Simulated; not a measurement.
The compound is SrMoO3 (Pm-3m).

```xyz
5
Lattice="-4.0806 0.0000 0.0000 0.0000 0.0000 -4.0806 0.0000 -4.0806 0.0000" Properties=species:S:1:pos:R:3 pbc="T T T"
Sr   -2.0403   -2.0403   -2.0403
Mo    0.0000    0.0000    0.0000
O    -2.0403    0.0000    0.0000
O     0.0000    0.0000   -2.0403
O     0.0000   -2.0403    0.0000
```

The cell and positions are those that the Materials Project relaxed with its own functionals (PBE, PBE+U or r2SCAN), kept fixed. The program's search for lower electronic states was switched off, so nothing shows that the state found is the lowest. PAW set soft_2, made with PBE.

A constrained-RPA run (non-magnetic LDA; Mo t2g, bands v1 to c2, 6×6×6 mesh, medium accuracy) builds 3 functions on bands 3.3 eV wide, with 2.0 electrons in the window. The bare on-site interaction is 11.6 eV and the bare J 0.41 eV.

Question: Estimate U, U′ and J.

On the Mo t2g shell, U = 2.95 eV (25 % of the bare value), U′ = 2.34 eV, J = 0.29 eV.

The parent state is non-magnetic and the interaction static (zero frequency); U depends on the window and the orbitals, so it belongs to this model alone.

Measured cost: 74 s on 8 threads of Arm Neoverse V2, shared host (SCF and constrained RPA, LDA, SrMoO3, 5 atoms, k-mesh 6×6×6, cutoff 420 eV, screening k-mesh 6×6×6).

[Paths, hosts, dates, memory and timing lines, banners, echoed tables and standing remarks are left out of the program output.]

[Logs are printed without paths, hosts, clocks, repeated set-up lines and the standing remarks that a program may print on its own settings, such as how far it seeks lower states.]

[Runs of the session that timed out or met a known fault of the program may be left out.]

[Hosts, paths, dates, database ids (printed as entryN), source tags and the programs' standing remarks are cut or masked in the printed files.]
